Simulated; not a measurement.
## HfO2 (Fm-3m): ε∞ along the axis against strain, fitted and tested on a withheld row

System: HfO2 (Fm-3m), 2 O and 1 Hf in the cell. From the study “HfO2 (Fm-3m): modes against biaxial strain in the (001) plane”.

Method: DFT LDA, scalar-relativistic, plane waves, PAW; PAW set soft_1. Settings shared by all rows: cutoff 420 eV. Spin-orbit coupling is left out, which can matter for the heavy elements here. The PAW files were made for PBE; the program adapts parts of them to the functional of the run, but their partial waves stay those of PBE, an approximation that was not tested in this session. Only the zone centre was solved, so an instability at another wavevector cannot show here.

Stress is positive in compression; energies are extrapolated to zero smearing, and E0 is that at rest; the axis is the normal of the plane; the edges not held and the atoms are relaxed in each cell.

Computed values, one withheld:

```csv
strain (%),ε∞ along the axis
-4,5.7284
-3,5.6255
-2,5.5378
-1,5.4613
0,?
1,5.3383
2,5.2906
3,5.2516
4,5.2212
```

Choose a law, fit it, and give the withheld ε∞ along the axis (strain = 0 %).

**Law.** No simple law fixes how ε∞ follows the strain; it is smooth while the state stays the same, so a cubic is fitted. In symbols, ε∞ = c0 + c1 x + c2 x² + c3 x³, x in %.

**Fit.** Least squares on 8 rows gives c0 = 5.39432, c1 = -0.06118, c2 = 0.0050017 and c3 = -1.3712e-4.

```csv
strain (%),computed,fit,computed − fit
-4,5.7284,5.72784,0.00056
-3,5.6255,5.62658,-0.00108
-2,5.5378,5.53778,0.00002
-1,5.4613,5.46064,0.00066
1,5.3383,5.33800,0.00030
2,5.2906,5.29087,-0.00027
3,5.2516,5.25209,-0.00049
4,5.2212,5.22085,0.00035
```

At zero strain ε∞ changes by -1.13 % for each percent of strain.

**Prediction.** At strain = 0 % the law predicts 5.39432. The computed value is 5.3952, 0.00088 above the prediction (under 0.1 % of it). The row lies between fitted rows, so this is an interpolation. The miss is 1.6 times the rms residual of the fit, 0.00055.

Wall times in the study that this comes from, which may hold more runs than are used here (LDA, HfO2, 3 atoms, cutoff 420 eV), all on 8 threads of Arm Neoverse N1, shared host:

| run | k-mesh | runs | wall time |
| --- | --- | --- | --- |
| cell relaxation | 6×6×6 | 1 | 2.2 s |
| cell relaxation | 8×8×8 | 10 | 1.7 to 5.9 s each |
| DFPT phonons | 8×8×8 | 9 | 11 to 61 s each |

[Logs are printed without paths, hosts, clocks, repeated set-up lines and the standing remarks that a program may print on its own settings, such as how far it seeks lower states.]

[Hosts, paths, dates, database ids (printed as entryN), source tags and the programs' standing remarks are cut or masked in the printed files.]
